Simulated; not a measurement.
# ZrO2 (P2_1/c): the gap up the ladder of methods

Wanted: a ladder of band gaps for ZrO2 (P2_1/c), from density functionals to G0W0.

Main program and level: unnamed code; density functionals, hybrids and G0W0, plane waves, PAW.

**The experiments to reproduce.**

- Gap 4.85 eV: direct optical gap from Tauc plot, main transition; UV-vis diffuse reflectance, Tauc plot; powder (white zirconia pyrolysed in air at 1400 C, pure monoclinic) (“Dominating role of crystal structure over defect chemistry in black and white zirconia on visible light photocatalytic activity”, 2018, pmc:5882956).

- Gap 4.61 eV: direct optical gap from Tauc plot, main transition; UV-vis diffuse reflectance, Tauc plot; powder (white zirconia pyrolysed in air at 900 C, about 1% tetragonal, some free carbon) (“Dominating role of crystal structure over defect chemistry in black and white zirconia on visible light photocatalytic activity”, 2018, pmc:5882956).

Most raw output is cut from this account.

In doubt: masses and optical values from hybrid runs of this build are listed as unsure (step 8), which bears on the screening that GW takes from such a start.

## 1. The structure

Symmetry: P2_1/c, No. 14, monoclinic system. The conventional cell has a = 5.149 Å, b = 5.202 Å, c = 5.323 Å, α = 90.00°, β = 99.16°, γ = 90.00°. Zr has 7 O at 2.05 to 2.27 Å nearest. O has 4 Zr at 2.15 to 2.27 Å nearest. O has 3 Zr at 2.05 to 2.16 Å nearest. Farther neighbours and most contacts between anions are not listed.

The cell and positions come from the Crystallography Open Database and are kept as given unless a step says otherwise. The default PAW set here is soft_2. Its files were made with PBE.

## 2. LDA on the 4×4×4 mesh

This step: DFT, LDA, plane waves, PAW.

Input file input.yaml:

```yaml
crystal:
  lattice:
    - [5.1487, 0.0, 0.0]
    - [0.0, 5.2023, 0.0]
    - [-0.8477618041, 0.0, 5.2551587544]
  atoms:
    - { symbol: Zr, position: [0.2762, 0.0397, 0.209] }
    - { symbol: Zr, position: [0.7238, 0.5397, 0.291] }
    - { symbol: Zr, position: [0.7238, 0.9603, 0.791] }
    - { symbol: Zr, position: [0.2762, 0.4603, 0.709] }
    - { symbol: O, position: [0.449, 0.7559, 0.4792] }
    - { symbol: O, position: [0.551, 0.2559, 0.0208] }
    - { symbol: O, position: [0.551, 0.2441, 0.5208] }
    - { symbol: O, position: [0.449, 0.7441, 0.9792] }
    - { symbol: O, position: [0.0694, 0.3315, 0.3463] }
    - { symbol: O, position: [0.9306, 0.8315, 0.1537] }
    - { symbol: O, position: [0.9306, 0.6685, 0.6537] }
    - { symbol: O, position: [0.0694, 0.1685, 0.8463] }
kpoints:
  mp_grid: { grid: [4, 4, 4] }
  band_path:
    path:
      - [0.0, 0.0, 0.0]
      - [0.0, 0.5, 0.0]
      - [0.0, 0.5, 0.5]
      - [0.0, 0.0, 0.5]
      - [-0.5, 0.0, 0.5]
      - [-0.5, 0.5, 0.5]
      - [-0.5, 0.5, 0.0]
      - [-0.5, 0.0, 0.0]
    npoints: 1
hamiltonian:
  xc: lda
scf:
  occupations: { method: fixed }
  n_extra_bands: 8
output:
  eigenvalues: true
  forces: true
  stress: true
```

Started as:

```
dft run input.yaml --threads 3 --pin off --max-ram 92160MiB --backend cuda --events-out ev --progress --plain --runs-dir out --devices 1 --max-vram 13GiB
```

Run time: 13 s. Hardware: 1 × NVIDIA H100 80GB HBM3 (shared by 6 runs) with 3 threads of AMD EPYC 7R13 (Zen 3), shared host; peak memory 0.91 GiB; 13 s of CPU time.

This step gave:

* pressure: -6.993 GPa
* gap: 3.555 eV
* valence top at: Γ
* conduction bottom at: Y_2
* least direct gap: 3.629 eV

Over mesh and listed points the gap is 3.555 eV, from k = Γ to k = (-0.500, 0.000, 0.000). The least direct gap found is 3.629 eV, at k = (-0.500, 0.000, 0.000). The pressure in this cell is -7 GPa; the cell is kept.

## 3. r2SCAN on the 4×4×4 mesh

Levels along a band path and on the mesh show where this functional puts the band edges.

This step: DFT, r2SCAN, plane waves, PAW.

input.yaml: that of step 2 with these lines changed.

```diff
@@ -26,11 +26,14 @@
       - [0.0, 0.0, 0.5]
+      - [0.0, 0.0, 0.0]
       - [-0.5, 0.0, 0.5]
       - [-0.5, 0.5, 0.5]
+      - [0.0, 0.5, 0.0]
       - [-0.5, 0.5, 0.0]
       - [-0.5, 0.0, 0.0]
-    npoints: 1
+      - [0.0, 0.0, 0.0]
+    npoints: 10
 hamiltonian:
-  xc: lda
+  xc: r2scan
 scf:
-  occupations: { method: fixed }
+  occupations: { method: fermi_dirac, width: 0.02 }
   n_extra_bands: 8
@@ -40 +43,5 @@
   stress: true
+  write_density: true
+  write_potential: true
+  elf: true
+  volumetric_format: npy
```

Elapsed: 15 s, on 1 × NVIDIA H100 80GB HBM3 (shared by 6 runs) with 3 threads; peak memory 1.2 GiB.

This step gave:

```
pressure             : 1.415 GPa
filled bands         : 48
gap                  : 4.165 eV
valence top at       : Γ
conduction bottom at : Y_2
least direct gap     : 4.235 eV
```

Over mesh and path the gap is 4.165 eV, from k = Γ to k = (-0.500, 0.000, 0.000). The least direct gap found is 4.235 eV, at k = (-0.500, 0.000, 0.000). r2SCAN against LDA: 4.165 − 3.555 = +0.610 eV. The runs also differ in plane-wave cutoff (420 eV and 500 eV), so how much of this comes from the functional alone is not known.

## 4. r2SCAN+SOC on the 4×4×4 mesh

This run has two-component orbitals with spin-orbit coupling.

This step: DFT, r2SCAN with spin-orbit coupling, plane waves, PAW.

input.yaml: that of step 3 with these lines changed.

```diff
@@ -26,10 +26,7 @@
       - [0.0, 0.0, 0.5]
-      - [0.0, 0.0, 0.0]
       - [-0.5, 0.0, 0.5]
       - [-0.5, 0.5, 0.5]
-      - [0.0, 0.5, 0.0]
       - [-0.5, 0.5, 0.0]
       - [-0.5, 0.0, 0.0]
-      - [0.0, 0.0, 0.0]
-    npoints: 10
+    npoints: 1
 hamiltonian:
@@ -37,4 +34,7 @@
 scf:
-  occupations: { method: fermi_dirac, width: 0.02 }
-  n_extra_bands: 8
+  occupations: { method: fixed }
+  n_extra_bands: 16
+magnetization:
+  noncollinear: true
+  spin_orbit: true
 output:
@@ -43,5 +43 @@
   stress: true
-  write_density: true
-  write_potential: true
-  elf: true
-  volumetric_format: npy
```

Wall time 17 s (1 × NVIDIA H100 80GB HBM3 (shared by 6 runs) with 3 threads); peak memory 1.3 GiB.

Numbers from this step:

```yaml
pressure: 1.410 GPa
gap: 4.166 eV
valence_top_at: Γ
conduction_bottom_at: Y_2
least_direct_gap: 4.235 eV
```

Over mesh and listed points the gap is 4.166 eV, from k = Γ to k = (-0.500, 0.000, 0.000). The least direct gap found is 4.235 eV, at k = (-0.500, 0.000, 0.000). r2SCAN+SOC against r2SCAN: 4.166 − 4.165 = +0.001 eV, with the same mesh, set of files (read in its fully relativistic form for the spin-orbit run) and cutoff, and both edges at the same k points. The spin-orbit run sees mesh and listed points alone, so its gap is an upper bound: the coupling can move an edge off these points, and the change over the zone, its sign included where it is small, is not known.

## 5. HSE06 on the 4×4×4 mesh

HSE06 mixes in a quarter of exact exchange at short range.

This step: DFT, HSE06, plane waves, PAW.

input.yaml: that of step 4 with these lines changed.

```diff
@@ -32,12 +32,11 @@
 hamiltonian:
-  xc: r2scan
+  xc: hse06
 scf:
   occupations: { method: fixed }
-  n_extra_bands: 16
-magnetization:
-  noncollinear: true
-  spin_orbit: true
+  n_extra_bands: 8
 output:
   eigenvalues: true
-  forces: true
-  stress: true
+  write_density: true
+  write_potential: true
+  elf: true
+  volumetric_format: npy
```

It took 63 s on 1 × NVIDIA H100 80GB HBM3 (shared by 6 runs) with 3 threads; peak memory 1.8 GiB.

Numbers from this step:

```yaml
gap: 5.218 eV
valence_top_at: Γ
conduction_bottom_at: Y_2
least_direct_gap: 5.294 eV
exact_exchange_fraction: 0.25
```

Over mesh and listed points the gap is 5.218 eV, from k = Γ to k = (-0.500, 0.000, 0.000). The least direct gap found is 5.294 eV, at k = (-0.500, 0.000, 0.000). HSE06 against LDA: 5.218 − 3.555 = +1.663 eV, with the same mesh, files and cutoff, and both edges at the same k points.

## 6. PBE0 on the 4×4×4 mesh

PBE0 mixes in a quarter of exact exchange at all distances.

This step: DFT, PBE0, plane waves, PAW.

input.yaml: that of step 5 with these lines changed.

```diff
@@ -32,3 +32,3 @@
 hamiltonian:
-  xc: hse06
+  xc: pbe0
 scf:
```

Wall time 78 s (1 × NVIDIA H100 80GB HBM3 (shared by 6 runs) with 3 threads); peak memory 1.8 GiB; 100 s of CPU time.

Numbers from this step:

```yaml
gap: 5.982 eV
valence_top_at: Γ
conduction_bottom_at: Y_2
least_direct_gap: 6.059 eV
exact_exchange_fraction: 0.25
```

Over mesh and listed points the gap is 5.982 eV, from k = Γ to k = (-0.500, 0.000, 0.000). The least direct gap found is 6.059 eV, at k = (-0.500, 0.000, 0.000). PBE0 against HSE06: 5.982 − 5.218 = +0.764 eV, with the same mesh, files and cutoff, and both edges at the same k points.

## 7. G0W0@r2SCAN, 4×4×4 mesh, 771 empty bands, screening to 180 eV

G0W0 replaces the xc potential by a self-energy built once from the orbitals of the start. Levels are corrected in the window of bands that the input names, at points of the mesh.

This step: G0W0 on r2SCAN, plane waves, PAW.

input.yaml: that of step 6 with these lines changed.

```diff
@@ -20,23 +20,11 @@
   mp_grid: { grid: [4, 4, 4] }
-  band_path:
-    path:
-      - [0.0, 0.0, 0.0]
-      - [0.0, 0.5, 0.0]
-      - [0.0, 0.5, 0.5]
-      - [0.0, 0.0, 0.5]
-      - [-0.5, 0.0, 0.5]
-      - [-0.5, 0.5, 0.5]
-      - [-0.5, 0.5, 0.0]
-      - [-0.5, 0.0, 0.0]
-    npoints: 1
 hamiltonian:
-  xc: pbe0
+  xc: r2scan
 scf:
   occupations: { method: fixed }
-  n_extra_bands: 8
-output:
-  eigenvalues: true
-  write_density: true
-  write_potential: true
-  elf: true
-  volumetric_format: npy
+gw:
+  n_empty_bands: 771
+  ecut_chi: 180.0
+  qp_bands: [v4, c4]
+  qp_kpoints: band_edges
+  screening: { model: contour_deformation }
```

Run time: 2.9 min. Hardware: 1 × NVIDIA H100 80GB HBM3 (shared by 6 runs) with 3 threads; peak memory 5.2 GiB.

This step gave:

```
bands summed                                    : 819
RPA ε∞ on this mesh (eigenvalues)               : 4.300, 4.653, 4.675
plane waves in the screening matrix             : 771
G0W0 gap over the corrected points              : 5.343 eV
k of the valence top                            : 0, 0, 0
k of the conduction bottom                      : -0.5, 0, 0
starting gap on the mesh                        : 4.165 eV
Z at the valence top                            : 0.7584
Z at the conduction bottom                      : 0.8124
least direct G0W0 gap over the corrected points : 5.422 eV
```

Over 25 of 30 irreducible mesh points the G0W0 gap is 5.343 eV, from k = Γ to k = (-0.500, 0.000, 0.000). The r2SCAN gap of this run on the mesh is 4.165 eV. The two states that bound the G0W0 gap lie that far apart at the start, so the correction of the gap is 5.343 − 4.165 = +1.178 eV.

## 8. G0W0@HSE06, 4×4×4 mesh, 771 empty bands, screening to 180 eV

This step: G0W0 on HSE06, plane waves, PAW.

input.yaml: that of step 7 with these lines changed.

```diff
@@ -21,3 +21,3 @@
 hamiltonian:
-  xc: r2scan
+  xc: hse06
 scf:
```

Wall time 6.5 min (1 × NVIDIA H100 80GB HBM3 (shared by 6 runs) with 3 threads); peak memory 5.4 GiB.

This step gave:

| Quantity | Value |
| --- | --- |
| bands summed | 819 |
| RPA ε∞ on this mesh (eigenvalues) | 3.802, 4.062, 4.094 |
| plane waves in the screening matrix | 771 |
| G0W0 gap over the corrected points | 5.767 eV |
| k of the valence top | 0, 0, 0 |
| k of the conduction bottom | -0.5, 0, 0 |
| starting gap on the mesh | 5.218 eV |
| Z at the valence top | 0.7815 |
| Z at the conduction bottom | 0.8322 |
| least direct G0W0 gap over the corrected points | 5.847 eV |

Over 24 of 30 irreducible mesh points the G0W0 gap is 5.767 eV, from k = Γ to k = (-0.500, 0.000, 0.000). The HSE06 gap of this run on the mesh is 5.218 eV. The two states that bound the G0W0 gap lie that far apart at the start, so the correction of the gap is 5.767 − 5.218 = +0.549 eV. G0W0@HSE06 against G0W0@r2SCAN with 819 bands: 5.767 − 5.343 = +0.424 eV. The runs also differ in plane-wave cutoff (500 eV and 420 eV), so how much of this comes from the start alone is not known.

## 9. The ladder

Each gap is the least one over the points named; times are wall times on shared hosts, not benchmarks. A G0W0 time includes the run's own self-consistent start. Runs with listed points see these and the mesh alone, so an edge that moves elsewhere is missed. Rows marked * are further runs, not shown as steps, whose inputs differ from the G0W0 step on the same start in the columns given; solver thresholds can differ too.

| level | mesh | files, cutoff | bands summed, screening | points | gap (eV) | valence top | conduction bottom | least direct gap (eV) | time |
| --- | --- | --- | --- | --- | --- | --- | --- | --- | --- |
| LDA | 4×4×4 | soft_2 PAW, 420 eV | - | mesh and listed points | 3.555 | Γ | (-0.500, 0.000, 0.000) | 3.629 | 13 s |
| r2SCAN | 4×4×4 | soft_2 PAW, 500 eV | - | mesh and path | 4.165 | Γ | (-0.500, 0.000, 0.000) | 4.235 | 15 s |
| r2SCAN+SOC | 4×4×4 | soft_2 PAW, 500 eV | - | mesh and listed points | 4.166 | Γ | (-0.500, 0.000, 0.000) | 4.235 | 17 s |
| HSE06 | 4×4×4 | soft_2 PAW, 420 eV | - | mesh and listed points | 5.218 | Γ | (-0.500, 0.000, 0.000) | 5.294 | 63 s |
| PBE0 | 4×4×4 | soft_2 PAW, 420 eV | - | mesh and listed points | 5.982 | Γ | (-0.500, 0.000, 0.000) | 6.059 | 78 s |
| G0W0@r2SCAN* | 4×4×4 | soft_2 PAW, 500 eV | 174, 54 eV | 25 of 30 irreducible mesh points | 5.390 | Γ | (-0.500, 0.000, 0.000) | 5.473 | 55 s |
| G0W0@r2SCAN* | 4×4×4 | soft_2 PAW, 500 eV | 406, 108 eV | 25 of 30 irreducible mesh points | 5.255 | Γ | (-0.500, 0.000, 0.000) | 5.337 | 1.8 min |
| G0W0@r2SCAN | 4×4×4 | soft_2 PAW, 500 eV | 819, 180 eV | 25 of 30 irreducible mesh points | 5.343 | Γ | (-0.500, 0.000, 0.000) | 5.422 | 2.9 min |
| G0W0@r2SCAN* | 2×2×2 | soft_2 PAW, 500 eV | 406, 108 eV | all 8 irreducible mesh points | 5.253 | Γ | (-0.500, 0.000, 0.000) | 5.336 | 25 s |
| G0W0@HSE06 | 4×4×4 | soft_2 PAW, 420 eV | 819, 180 eV | 24 of 30 irreducible mesh points | 5.767 | Γ | (-0.500, 0.000, 0.000) | 5.847 | 6.5 min |

Computed less measured, in eV, for the reports listed at the start; nothing is added to the computed values:

| row | computed (eV) | 4.85 eV (2018) | 4.61 eV (2018) |
| --- | --- | --- | --- |
| LDA, gap | 3.555 | −1.295 | −1.055 |
| r2SCAN, gap | 4.165 | −0.685 | −0.445 |
| r2SCAN+SOC, gap | 4.166 | −0.684 | −0.444 |
| HSE06, gap | 5.218 | +0.368 | +0.608 |
| PBE0, gap | 5.982 | +1.132 | +1.372 |
| G0W0@r2SCAN (819 bands, 4×4×4), gap | 5.343 | +0.493 | +0.733 |
| G0W0@HSE06, gap | 5.767 | +0.917 | +1.157 |
| G0W0@r2SCAN (819 bands, 4×4×4), least direct gap | 5.422 | +0.572 | +0.812 |
| G0W0@HSE06, least direct gap | 5.847 | +0.997 | +1.237 |

## 10. Outcome

```
LDA, over mesh and listed points                                      : 3.555 eV
r2SCAN, over mesh and path                                            : 4.165 eV
r2SCAN+SOC, over mesh and listed points                               : 4.166 eV
HSE06, over mesh and listed points                                    : 5.218 eV
PBE0, over mesh and listed points                                     : 5.982 eV
G0W0@r2SCAN (819 bands, 4×4×4), over 25 of 30 irreducible mesh points : 5.343 eV
G0W0@HSE06, over 24 of 30 irreducible mesh points                     : 5.767 eV
known limits                                                          : finite bands, screening cutoff and k mesh; no spin-orbit coupling in G0W0
```

The rows run from 3.555 eV (LDA) to 5.982 eV (PBE0). They differ in mesh, plane-wave cutoff, bands and screening cutoff of G0W0 and the points over which the gap was sought as well as in level, so only pairs that share these are like for like. r2SCAN+SOC against r2SCAN: 4.166 − 4.165 = +0.001 eV, with the same mesh, set of files (read in its fully relativistic form for the spin-orbit run) and cutoff, and both edges at the same k points. The spin-orbit run sees mesh and listed points alone, so its gap is an upper bound: the coupling can move an edge off these points, and the change over the zone, its sign included where it is small, is not known. HSE06 against LDA: 5.218 − 3.555 = +1.663 eV, with the same mesh, files and cutoff, and both edges at the same k points. PBE0 against HSE06: 5.982 − 5.218 = +0.764 eV, with the same mesh, files and cutoff, and both edges at the same k points. G0W0@r2SCAN (819 bands, 4×4×4) moves the gap of its own start on the mesh by 5.343 − 4.165 = +1.178 eV, between the same two levels. Both edges that r2SCAN shows over mesh and path lie at k points where levels were corrected. Levels at other points were not corrected, so a lower G0W0 gap elsewhere in the zone is not ruled out. G0W0@HSE06 moves the gap of its own start on the mesh by 5.767 − 5.218 = +0.549 eV, between the same two levels. Both edges that HSE06 shows over mesh and listed points lie at k points where levels were corrected. Levels at other points were not corrected, so a lower G0W0 gap elsewhere in the zone is not ruled out. What spin-orbit coupling does to the G0W0 levels was not computed, so no sum with the G0W0 gap is formed. Against experiment, G0W0@r2SCAN (819 bands, 4×4×4) at 5.343 eV lies +0.493 eV from 4.85 eV (2018) and +0.733 eV from 4.61 eV (2018). The reports themselves run from 4.61 eV to 4.85 eV. The differences hold parts that these runs do not separate: finite bands, cutoffs and mesh, points of the zone that were not corrected, the start of G0W0, spin-orbit coupling missing from it, static nuclei, no electron-hole attraction, and what each experiment reads as the gap. How much each gives is not known from the steps shown. For G0W0@r2SCAN: from 174 bands and 54 eV to 819 bands and 180 eV the gap moves by 5.343 − 5.390 = −0.047 eV (rung by rung 5.390, 5.255, 5.343 eV); bands and screening cutoff rise together, so their parts are not told apart. The gap turns back along the series (5.390, 5.255, 5.343 eV), so no line is drawn and the limit is not known. The other G0W0 rows are shown at one basis each (819 bands), so their distance from the limit is not known here. With the 2×2×2 mesh in place of the 4×4×4 mesh and all else as in the G0W0@r2SCAN row with 406 bands, the gap differs by 5.253 − 5.255 = −0.002 eV, and that of the start by 4.162 − 4.165 = −0.003 eV. The G0W0 runs are scalar-relativistic. G0W0@r2SCAN runs of this series with other atomic data on the same mesh, not shown as steps, give 5.396 eV (hard PAW, 1050 eV, 1192 bands, screening to 234 eV); where bands and cutoffs differ too, the part of the files is not isolated.

[Paths, hosts, dates, memory and timing lines, banners, echoed tables and standing remarks are left out of the program output.]

[Logs are printed without paths, hosts, clocks, repeated set-up lines and the standing remarks that a program may print on its own settings, such as how far it seeks lower states.]

[Runs of the session that timed out or met a known fault of the program may be left out.]

[Cells called generated may have been cut or substituted from an entry of the Crystallography Open Database or the Materials Project.]

[Hosts, paths, dates, database ids (printed as entryN), source tags and the programs' standing remarks are cut or masked in the printed files.]

[Where an RPA ε∞ is given, it is that of the G0W0 mesh and is not shown converged in it. Names of k-points follow the symmetry that the program found, which can be lower than the space group named. Band edges on a path are those of the sampled points; other points can move an edge, and change direct to indirect where valleys lie close.]

[Hybrid gaps are those of their k-mesh and are not shown converged in it.]
